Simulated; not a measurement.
## Magnetic state of CrPbO3 from several starts

Wanted: the moments of CrPbO3 and the energy of each order that was tried.

Calculated with an electronic-structure code; PBEsol with U = 3.5 eV on Cr d; plane-wave spin-polarised DFT, collinear, default PAW files, self-consistent single point.

The experiments to compare with:

“Unraveling structural, electronic, and magnetic ambiguities in Pb1-deltaCrO3 with an insulating charge-transfer band structure” (2024, arxiv:2410.11649) quotes from earlier work for PbCrO3, cubic perovskite (earlier literature sample): moment (ordered Cr moment from earlier neutron diffraction) 2.2 μB [literature value quoted from earlier neutron diffraction; measurement temperature not …].

## 1. The starting structure

It takes space group Pm-3m (No. 221, cubic). Conventional cell: a = 4.011 Å, b = 4.011 Å, c = 4.011 Å, α = 90.00°, β = 90.00°, γ = 90.00°. Nearest to Cr lie 6 O at 2.01 Å. Nearest to Pb lie 12 O at 2.84 Å. Nearest to O lie 2 Cr at 2.01 Å. Farther neighbours and most contacts between anions are not listed.

As a file:

```cif
data_structure
_symmetry_space_group_name_H-M 'Pm-3m'
_symmetry_Int_Tables_number 221
_cell_length_a 4.0112
_cell_length_b 4.0112
_cell_length_c 4.0112
_cell_angle_alpha 90.000
_cell_angle_beta 90.000
_cell_angle_gamma 90.000
_cell_volume 64.54
loop_
_atom_site_label
_atom_site_type_symbol
_atom_site_symmetry_multiplicity
_atom_site_Wyckoff_symbol
_atom_site_fract_x
_atom_site_fract_y
_atom_site_fract_z
_atom_site_occupancy
Cr1 Cr 1 a 0.00000 0.00000 0.00000 1
Pb1 Pb 1 b 0.50000 0.50000 0.50000 1
O1 O 3 d 0.00000 0.00000 0.50000 1
```

## 2. Start 1: ferro +

The first start has every moment pointing the same way.

Contents of input.yaml:

```yaml
crystal:
  lattice:
    - [4.0112, 0.0, 0.0]
    - [0.0, 4.0112, 0.0]
    - [0.0, 0.0, 4.0112]
  atoms:
    - { symbol: Cr, position: [0.0, 0.0, 0.0], spin: 3.0 }
    - { symbol: Pb, position: [0.5, 0.5, 0.5] }
    - { symbol: O, position: [0.0, 0.0, 0.5] }
    - { symbol: O, position: [0.0, 0.5, 0.0] }
    - { symbol: O, position: [0.5, 0.0, 0.0] }
magnetization:
  spin_polarized: true
kpoints:
  mp_grid: { grid: [8, 8, 8] }
hamiltonian:
  xc: pbesol
  hubbard: { sites: [{ species: Cr, l: d, u_eff: 3.5 }] }
scf:
  occupations: { method: fermi_dirac, width: 0.1 }
checkpoint:
  write: ground.run
  compress: false
  write_wavefunctions: false
  write_every: 100000
```

Command:

```bash
$ dft run input.yaml --threads 4 --pin off --max-ram 15360MiB --backend cpu --events-out ev --progress --plain --runs-dir out
```

Numbers of over 12 decimals in the logs are rounded to 6 here.

The program printed:

```text
Cr: projections on atomic orbitals take those of the free atom [Ne] 3s2 3p6 3d5 4s1, of charge +0.00 (hamiltonian.pseudopotentials.projection_atoms); the dataset's partial waves leave at most 7.0e-7 of an orbital's norm unspanned inside its sphere
Pb: projections on atomic orbitals take those of the free atom [Xe 4f14] 5d10 6s2 6p2, of charge +0.00 (hamiltonian.pseudopotentials.projection_atoms); the dataset's partial waves leave at most 2.1e-5 of an orbital's norm unspanned inside its sphere
O: projections on atomic orbitals take those of the free atom [He] 2s2 2p4, of charge +0.00 (hamiltonian.pseudopotentials.projection_atoms); the dataset's partial waves leave at most 1.9e-8 of an orbital's norm unspanned inside its sphere
Engine: dft, aarch64-unknown-linux-gnu
Pseudopotentials: kind: paw
Pseudopotential: Cr, paw, valence charge 14, recommended cutoff 420 eV (normal), Cr.paw
Pseudopotential: Pb, paw, valence charge 14, recommended cutoff 420 eV (normal), Pb.paw
Pseudopotential: O, paw, valence charge 6, recommended cutoff 420 eV (normal), O.paw
Functional definition: PBEsol
  exchange = pbesol_x
  correlation = pbesol_c
Crystal: 5 atoms, lattice volume = 64.539 Å³
Basis set: ecut = 420 eV, 1237 PW (Γ)
Bands: 30, of which v1, the nominal top of the filled ones, is band 23 counted from 1 (22 counted from 0)
Symmetry: 48 space group operations
Space group: Pm-3m (ITA 221), of the structure as read, at distance tolerance 4.0e-5 Å
Magnetic group: BNS 221.92 (UNI 1594), of the structure as read, at distance tolerance 4.0e-5 Å
k-points: 35 of 512
Non-local potential: Cr, projectors of the file, l = 0: 3, l = 1: 2, l = 2: 3, l = 3: 1
Non-local potential: Pb, projectors of the file, l = 0: 2, l = 1: 2, l = 2: 2, l = 3: 2
Non-local potential: O, projectors of the file, l = 0: 2, l = 1: 2, l = 2: 1
PAW form: soft (Blöchl's): semilocal exchange-correlation on the pseudo side does not see the compensation charge
PAW frozen core: Cr, regenerated for the run's functional, and the local potential with it (the file was generated under x = pbe(κ = 0.804, μ = 0.219515), c = pbe(β = 0.066725))
PAW frozen core: Pb, regenerated for the run's functional, and the local potential with it (the file was generated under x = pbe(κ = 0.804, μ = 0.219515), c = pbe(β = 0.066725))
PAW frozen core: O, regenerated for the run's functional, and the local potential with it (the file was generated under x = pbe(κ = 0.804, μ = 0.219515), c = pbe(β = 0.066725))
PAW one-centre angular grid: Cr, 590 points (default); XC on 64 Gauss nodes
PAW one-centre angular grid: Pb, 590 points (default); XC on 64 Gauss nodes
PAW one-centre angular grid: O, 110 points (default); XC on 64 Gauss nodes
Initial density: superposition of atomic densities (chi_scale 0.1, normalization cell, long waves kept (reshape's long-wave potential 0.00 eV rms))
Starting moments: Σ|m| = 3 μB on 1 of 5 sites
Initial wavefunctions: pseudopotential atomic-orbital guess
Functional: x = pbesol(κ = 0.804, μ = 0.123457), c = pbesol(β = 0.046)
iter 1 solved again at ethr=2.73e-3 eV; its pass at ethr=3.10e-3 eV (dr2=1.26e0 eV) is discarded
SCF iter   1: F=—  HF=-16782.558814 eV  |F-HF|=—  |Δ(HF+E_count)|=         —  Δρ=3.82e-2 (↑3.82e-2 ↓3.54e-2)  dr2=1.25e0  dr2_m=5.20e-1  M=2.005 μB ∫|m|=3.261 μB  β_m=0.30  ethr=2.73e-3  ⟨swp⟩=1.0  Hψ=10525  notcnv=0
preconditioner: auto → Kerker (q_TF=auto, 2.579 Å⁻¹)  [metal: Δε(μ)=0.028 eV  Ē_g=12.556 eV  σ=0.100 eV  W_gap=0.07  n_scr=18 (ndim 8)  ℏωp=28.5 eV  f_vac=0.000  D(μ)=3.24/eV (n_scr^D=26)]
spin=Collinear: Kerker preconditioning applied to the charge; magnetization (m = ρ↑ − ρ↓) channel mixes plain (no charge-response kernel on spin).
SCF iter   2: F=—  HF=-16782.939744 eV  |F-HF|=—  |Δ(HF+E_count)|=   3.81e-1  Δρ=2.65e-2 (↑2.65e-2 ↓2.51e-2)  dr2=5.47e-1  dr2_m=2.51e-1  M=2.013 μB ∫|m|=3.371 μB  β_m=0.30  ethr=2.72e-3  ⟨swp⟩=2.0  Hψ=2480  notcnv=0
SCF iter   3: F=—  HF=-16783.173316 eV  |F-HF|=—  |Δ(HF+E_count)|=   2.34e-1  Δρ=2.01e-2 (↑2.01e-2 ↓1.64e-2)  dr2=2.13e-1  dr2_m=1.46e-1  M=2.008 μB ∫|m|=3.354 μB  β_m=0.30  ethr=1.19e-3  ⟨swp⟩=2.0  Hψ=2919  notcnv=0  defer=53
SCF iter   4: F=—  HF=-16783.282896 eV  |F-HF|=—  |Δ(HF+E_count)|=   1.10e-1  Δρ=1.31e-2 (↑1.31e-2 ↓1.08e-2)  dr2=3.70e-2  dr2_m=7.61e-2  M=2.009 μB ∫|m|=3.381 μB  β_m=0.30  ethr=4.64e-4  ⟨swp⟩=2.4  Hψ=3591  notcnv=0  defer=82
SCF iter   5: F=—  HF=-16783.377603 eV  |F-HF|=—  |Δ(HF+E_count)|=   9.47e-2  Δρ=1.02e-2 (↑1.02e-2 ↓9.13e-3)  dr2=2.02e-2  dr2_m=4.90e-2  M=2.005 μB ∫|m|=3.340 μB  β_m=0.30  ethr=8.04e-5  ⟨swp⟩=2.5  Hψ=3996  notcnv=0  defer=81
SCF iter   6: F=—  HF=-16783.434859 eV  |F-HF|=—  |Δ(HF+E_count)|=   5.73e-2  Δρ=6.78e-3 (↑6.66e-3 ↓6.78e-3)  dr2=1.64e-2  dr2_m=2.33e-2  M=2.009 μB ∫|m|=3.401 μB  β_m=1.00  ethr=4.40e-5  ⟨swp⟩=2.1  Hψ=3510  notcnv=0  defer=81
SCF iter   7: F=—  HF=-16783.476255 eV  |F-HF|=—  |Δ(HF+E_count)|=   4.14e-2  Δρ=1.84e-3 (↑1.84e-3 ↓1.23e-3)  dr2=3.20e-3  dr2_m=7.00e-4  M=2.006 μB ∫|m|=3.427 μB  β_m=1.00  ethr=3.57e-5  ⟨swp⟩=2.0  Hψ=3927  notcnv=0  defer=81
SCF iter   8: F=—  HF=-16783.493348 eV  |F-HF|=—  |Δ(HF+E_count)|=   1.71e-2  Δρ=1.49e-3 (↑1.49e-3 ↓3.61e-4)  dr2=9.12e-4  dr2_m=3.97e-4  M=2.005 μB ∫|m|=3.413 μB  β_m=0.30  ethr=6.96e-6  ⟨swp⟩=2.2  Hψ=3258  notcnv=0  defer=83
SCF iter   9: F=—  HF=-16783.504392 eV  |F-HF|=—  |Δ(HF+E_count)|=   1.10e-2  Δρ=1.21e-3 (↑1.21e-3 ↓4.47e-4)  dr2=2.79e-4  dr2_m=3.79e-4  M=2.005 μB ∫|m|=3.412 μB  β_m=0.30  ethr=1.98e-6  ⟨swp⟩=2.0  Hψ=2919  notcnv=0  defer=84
[...]
SCF iter  13: F=—  HF=-16783.519063 eV  |F-HF|=—  |Δ(HF+E_count)|=   1.55e-3  Δρ=9.70e-4 (↑9.70e-4 ↓4.30e-4)  dr2=1.34e-4  dr2_m=2.86e-4  M=2.006 μB ∫|m|=3.400 μB  β_m=0.30  ethr=4.46e-8  ⟨swp⟩=2.0  Hψ=3478  notcnv=0  defer=81
SCF iter  14: F=—  HF=-16783.519980 eV  |F-HF|=—  |Δ(HF+E_count)|=   9.17e-4  Δρ=5.97e-4 (↑5.48e-4 ↓5.97e-4)  dr2=1.17e-5  dr2_m=1.91e-4  M=2.006 μB ∫|m|=3.400 μB  β_m=0.30  ethr=4.46e-8  ⟨swp⟩=2.3  Hψ=3663  notcnv=0  defer=81
SCF iter  15: F=—  HF=-16783.520569 eV  |F-HF|=—  |Δ(HF+E_count)|=   5.89e-4  Δρ=5.31e-4 (↑5.31e-4 ↓4.90e-4)  dr2=1.34e-6  dr2_m=1.54e-4  M=2.006 μB ∫|m|=3.398 μB  β_m=0.30  ethr=2.54e-8  ⟨swp⟩=2.0  Hψ=3413  notcnv=0  defer=81
Mixer restart at iter 15: flushing history
spin-set hold released at iteration 15 (site moments contracting): the magnetisation degrees of freedom join the quasi-Newton model from the next iteration; the mixer history was flushed
SCF iter  16: F=—  HF=-16783.520939 eV  |F-HF|=—  |Δ(HF+E_count)|=   3.71e-4  Δρ=5.02e-4 (↑5.02e-4 ↓3.97e-4)  dr2=2.27e-6  dr2_m=1.19e-4  M=2.006 μB ∫|m|=3.396 μB  β_m=0.53  ethr=2.92e-9  ⟨swp⟩=2.3  Hψ=3704  notcnv=0  defer=81
SCF iter  17: F=—  HF=-16783.521565 eV  |F-HF|=—  |Δ(HF+E_count)|=   6.25e-4  Δρ=1.89e-4 (↑1.76e-4 ↓1.89e-4)  dr2=2.75e-5  dr2_m=1.17e-5  M=2.006 μB ∫|m|=3.390 μB  β_m=0.60  ethr=2.92e-9  ⟨swp⟩=3.0  Hψ=4369  notcnv=0  defer=81
SCF iter  18: F=—  HF=-16783.521588 eV  |F-HF|=—  |Δ(HF+E_count)|=   2.31e-5  Δρ=1.98e-4 (↑1.98e-4 ↓2.65e-5)  dr2=1.84e-5  dr2_m=7.14e-6  M=2.006 μB ∫|m|=3.386 μB  β_m=0.66  ethr=2.92e-9  ⟨swp⟩=2.6  Hψ=3833  notcnv=0  defer=81
SCF iter  19: F=—  HF=-16783.521588 eV  |F-HF|=—  |Δ(HF+E_count)|=   3.81e-7  Δρ=7.27e-5 (↑7.27e-5 ↓1.66e-5)  dr2=2.06e-6  dr2_m=1.15e-6  M=2.006 μB ∫|m|=3.385 μB  β_m=0.83  ethr=2.92e-9  ⟨swp⟩=2.1  Hψ=3639  notcnv=0  defer=81
SCF iter  20: F=—  HF=-16783.521589 eV  |F-HF|=—  |Δ(HF+E_count)|=   3.24e-7  Δρ=2.05e-5 (↑2.05e-5 ↓1.20e-5)  dr2=1.40e-7  dr2_m=1.26e-7  M=2.006 μB ∫|m|=3.385 μB  β_m=0.86  ethr=2.92e-9  ⟨swp⟩=1.5  Hψ=2639  notcnv=0  defer=81
SCF iter  21: F=-16783.521589 eV  HF=-16783.521589 eV  |F-HF|=6.37e-9  |Δ(HF+E_count)|=   1.80e-8  Δρ=5.10e-6 (↑5.10e-6 ↓1.21e-6)  dr2=1.04e-8  dr2_m=5.22e-9  M=2.006 μB ∫|m|=3.385 μB  ethr=2.17e-10  ⟨swp⟩=2.3  Hψ=4044  notcnv=0
SCF 1 converged in 21 iterations: F = -16783.521589 eV  dr2 = 1.04e-8
  greatest PAW one-centre occupation: 1.000 electrons in one spin orbital (limit 2), on the Cr atom at site 0 (counted from 0), in its partial waves of l = 0
SCF converged after 21 iterations
Magnetization: 2.0060 μB (24.0030 up, 21.9970 down)
Absolute magnetization: 3.3710 μB (∫|ρ↑−ρ↓|, with the PAW one-centre terms)
Spin contamination: 0.4773 ħ² per cell (⟨S²⟩ above its minimum at these occupations)
Per-site moments (μB) at R_I (Å): [(2.221763, 0.827310), (-0.029503, 1.169993), (-0.203569, 0.827310), (-0.203569, 0.827310), (-0.203569, 0.827310)]
Free energy (F): -16783.521589 eV
Harris-Foulkes:  -16783.521589 eV  (|F-HF|=6.37e-9)
Internal energy: -16783.431698 eV  (E = F + TS)
E sigma→0 (E₀):  -16783.476643 eV
Entropy (-TS):   -0.089890 eV (-17.978 meV/atom)
Fermi energy:    9.522093 eV
--- Per-component energies (eV) ---
  E_band       = -281.603229
  E_kinetic    = 1137.808001
  E_local      = -3470.311852  (includes V_loc(G=0)·N_el)
  E_nonlocal   = 575.763643
  E_hartree    = 1366.206332
  E_xc         = -572.207648
  E_vxc        = -585.278268  (∫ρ·V_xc dr)
  E_hubbard    = 2.416146  (on-site DFT+U / exact-exchange correction)
  E_vhub       = -2.639567  (the Hubbard potential's part of the band-sum identity)
  E_paw        = -11873.208192  (= ΣΔE_a)
  E_vpaw       = -669.364803  (= ΣTr[D̂ρ^β])
  E_aug_tail   = 0.007154  (compensation charges beyond the density's cutoff)
  E_ewald      = -3950.233263
  E_core_change = 0.327980  (= ΣΔE_core)
  E_smearing   = -0.089890  (= −TS)
  E_closure    = -0.000000  (closes the sum)
  Σ components = -16783.521589   (vs F -16783.521589, Δ=0.00e0)
Occupation matrices written to <dir>
```

Elapsed: 5.7 s, on 4 threads of Arm Neoverse V1, shared host; peak memory 0.47 GiB.

Site moment by atom:

```csv
atom,site moment (μB)
Cr1,2.22
Pb2,-0.03
O3,-0.20
O4,-0.20
O5,-0.20
```

The run ends ferromagnetic, with moments up to 2.22 μB.

## 3. Order 2, typed as antiferro q=(1/2,1/2,1/2) +−

Wavevectors q are in fractions of the reciprocal vectors of the first cell as typed.

Opposed moments come next; the k mesh has the same density, so that energies compare.

To compare like with like, the orbital state of the lowest run so far is carried over.

The cell is doubled to 10 atoms to hold this order.

Contents of input.yaml:

```yaml
crystal:
  lattice:
    - [8.0224, 0.0, 0.0]
    - [4.0112, 4.0112, 0.0]
    - [4.0112, 0.0, 4.0112]
  atoms:
    - { symbol: Cr, position: [0.0, 0.0, 0.0], spin: 3.0 }
    - { symbol: Cr, position: [0.5, 0.0, 0.0], spin: -3.0 }
    - { symbol: Pb, position: [0.75, 0.5, 0.5] }
    - { symbol: Pb, position: [0.25, 0.5, 0.5] }
    - { symbol: O, position: [0.75, 0.0, 0.5] }
    - { symbol: O, position: [0.25, 0.0, 0.5] }
    - { symbol: O, position: [0.75, 0.5, 0.0] }
    - { symbol: O, position: [0.25, 0.5, 0.0] }
    - { symbol: O, position: [0.25, 0.0, 0.0] }
    - { symbol: O, position: [0.75, 0.0, 0.0] }
magnetization:
  spin_polarized: true
kpoints:
  mp_grid: { grid: [4, 8, 8] }
hamiltonian:
  xc: pbesol
  hubbard:
    occupation_matrices:
      a0_more:
        matrix:
          - [0.3611, 0.0, 0.0, 0.0, 0.0]
          - [0.0, 0.9069, 0.0, 0.0, 0.0]
          - [0.0, 0.0, 0.9069, 0.0, 0.0]
          - [0.0, 0.0, 0.0, 0.3611, 0.0]
          - [0.0, 0.0, 0.0, 0.0, 0.9069]
      a0_less:
        matrix:
          - [0.2503, 0.0, 0.0, 0.0, 0.0]
          - [0.0, 0.1087, 0.0, 0.0, 0.0]
          - [0.0, 0.0, 0.1087, 0.0, 0.0]
          - [0.0, 0.0, 0.0, 0.2503, 0.0]
          - [0.0, 0.0, 0.0, 0.0, 0.1087]
    sites:
      - { site: 0, l: d, u_eff: 3.5, starting_ns: [{ spin: up, occupation_matrix: a0_more }, { spin: down, occupation_matrix: a0_less }] }
      - { site: 1, l: d, u_eff: 3.5, starting_ns: [{ spin: up, occupation_matrix: a0_less }, { spin: down, occupation_matrix: a0_more }] }
scf:
  occupations: { method: fermi_dirac, width: 0.1 }
  lower_state_search: "off"
checkpoint:
  write: ground.run
  compress: false
  write_wavefunctions: false
  write_every: 100000
```

The program printed:

```text
[...]
Crystal: 10 atoms, lattice volume = 129.078 Å³
Basis set: ecut = 420 eV, 2565 PW (Γ)
Bands: 59, of which v1, the nominal top of the filled ones, is band 46 counted from 1 (45 counted from 0)
Symmetry: 48 space group operations
[...]
k-points: 19 of 256
[...]
Starting moments: Σ|m| = 6 μB on 2 of 10 sites
Starting magnetic order: antiferromagnet; a translation exchanges its spin sublattices: spin-degenerate at every k-point
[...]
SCF iter   1: F=—  HF=-33566.253990 eV  |F-HF|=—  |Δ(HF+E_count)|=         —  Δρ=3.92e-2 (↑3.92e-2 ↓3.92e-2)  dr2=3.60e0  dr2_m=9.75e-1  M=0.000 μB ∫|m|=5.468 μB  β_m=0.30  ethr=3.10e-3  ⟨swp⟩=5.7  Hψ=3976  notcnv=0  defer=29
[...]
SCF iter  14: F=-33566.866959 eV  HF=-33566.866959 eV  |F-HF|=3.42e-8  |Δ(HF+E_count)|=   1.04e-8  Δρ=4.19e-6 (↑4.19e-6 ↓4.19e-6)  dr2=4.74e-8  dr2_m=8.99e-9  M=0.000 μB ∫|m|=5.658 μB  ethr=1.09e-10  ⟨swp⟩=1.4  Hψ=2551  notcnv=0
SCF 1 converged in 14 iterations: F = -33566.866959 eV  dr2 = 4.74e-8
[...]
SCF converged after 14 iterations
Magnetization: 0.0000 μB (46.0000 up, 46.0000 down)
Absolute magnetization: 5.6588 μB (∫|ρ↑−ρ↓|, with the PAW one-centre terms)
[...]
Per-site moments (μB) at R_I (Å): [(2.219872, 0.827310), (-2.219872, 0.827310), (-1.3906445445608053e-17, 1.169993), (4.040775514112003e-17, 1.169993), (3.7738365174838715e-17, 0.827310), (-3.914058317180147e-17, 0.827310), (3.785884026493949e-17, 0.827310), (-3.2343566203227597e-17, 0.827310), (-3.7374622691923375e-16, 0.827310), (5.493663116768011e-16, 0.827310)]
Free energy (F): -33566.866959 eV
[...]
Internal energy: -33566.613769 eV  (E = F + TS)
E sigma→0 (E₀):  -33566.740364 eV
Entropy (-TS):   -0.253190 eV (-25.319 meV/atom)
Fermi energy:    9.390319 eV
[...]
--- Specified on-site occupations, and those of the state reported ---
  electrons in the specified blocks: 8.5392 specified, 8.5688 found
  site 1 (l=d) ↑: largest change of an orbital's occupation 0.0115; electrons 0.8267 specified, 0.8463 found; spectral distance 0.0226
  site 0 (l=d) ↓: largest change of an orbital's occupation 0.0115; electrons 0.8267 specified, 0.8463 found; spectral distance 0.0226
[...]
Occupation matrices written to <dir>
```

Elapsed: 5 s, on 4 threads; peak memory 0.7 GiB; 17 s of CPU time.

Site moment by atom:

| atom | site moment (μB) |
| --- | --- |
| Cr1 | 2.22 |
| Cr2 | -2.22 |
| Pb3 | 0.00 |
| Pb4 | 0.00 |
| O5 | 0.00 |
| O6 | 0.00 |
| O7 | 0.00 |
| O8 | 0.00 |
| O9 | 0.00 |
| O10 | 0.00 |

The run ends antiferromagnetic, with moments up to 2.22 μB, 17.6 meV an atom above the first run in free energy.

## 4. Run 3 (antiferro q=(0,0,1/2) +−)

A self-consistent run from these starting moments shows which magnetic state they lead to.

To compare like with like, the orbital state of the lowest run so far is carried over.

This order needs a doubled cell of 10 atoms.

This run holds the same structure in another cell (a 8.022 → 4.011 Å, b 5.673 → 4.011 Å, c 5.673 → 8.022 Å, α 60.0 → 90.0°, β 45.0 → 90.0°, γ 45.0 → 90.0°).

input.yaml, the sections that differ from step 3:

```yaml
crystal:
  lattice:
    - [4.0112, 0.0, 0.0]
    - [0.0, 4.0112, 0.0]
    - [0.0, 0.0, 8.0224]
  atoms:
    - { symbol: Cr, position: [0.0, 0.0, 0.0], spin: 3.0 }
    - { symbol: Cr, position: [0.0, 0.0, 0.5], spin: -3.0 }
    - { symbol: Pb, position: [0.5, 0.5, 0.25] }
    - { symbol: Pb, position: [0.5, 0.5, 0.75] }
    - { symbol: O, position: [0.0, 0.0, 0.25] }
    - { symbol: O, position: [0.0, 0.0, 0.75] }
    - { symbol: O, position: [0.0, 0.5, 0.0] }
    - { symbol: O, position: [0.0, 0.5, 0.5] }
    - { symbol: O, position: [0.5, 0.0, 0.0] }
    - { symbol: O, position: [0.5, 0.0, 0.5] }
kpoints:
  mp_grid: { grid: [8, 8, 4] }
# magnetization, hamiltonian, scf, checkpoint: as in step 3
```

The program printed:

```text
[...]
Crystal: 10 atoms, lattice volume = 129.078 Å³
Basis set: ecut = 420 eV, 2475 PW (Γ)
Bands: 59, of which v1, the nominal top of the filled ones, is band 46 counted from 1 (45 counted from 0)
Symmetry: 16 space group operations
[...]
k-points: 45 of 256
[...]
Starting moments: Σ|m| = 6 μB on 2 of 10 sites
[...]
Free energy (F): -33566.905851 eV
[...]
Internal energy: -33566.681165 eV  (E = F + TS)
E sigma→0 (E₀):  -33566.793508 eV
Entropy (-TS):   -0.224686 eV (-22.469 meV/atom)
Fermi energy:    9.469486 eV
[...]
--- Specified on-site occupations, and those of the state reported ---
  electrons in the specified blocks: 8.5392 specified, 8.5507 found
[...]
Occupation matrices written to <dir>
[key lines of the parts left out:]
SCF converged after 16 iterations
Magnetization: 0.0000 μB (46.0000 up, 46.0000 down)
```

Run time: 9.5 s. Hardware: 4 threads; peak memory 0.89 GiB; 36 s of CPU time.

[end of part 1 of 2]

[Logs and program files are shortened in this print: banners, set-up blocks, solver, clock and traceback lines can be left out without a mark of their own.]

[Logs are printed without paths, hosts, clocks, repeated set-up lines and the standing remarks that a program may print on its own settings, such as how far it seeks lower states.]

[Hosts, paths, dates, database ids (printed as entryN), source tags and the programs' standing remarks are cut or masked in the printed files.]

[Where a cell is said to come from a database of computed structures, the database is the Materials Project.]
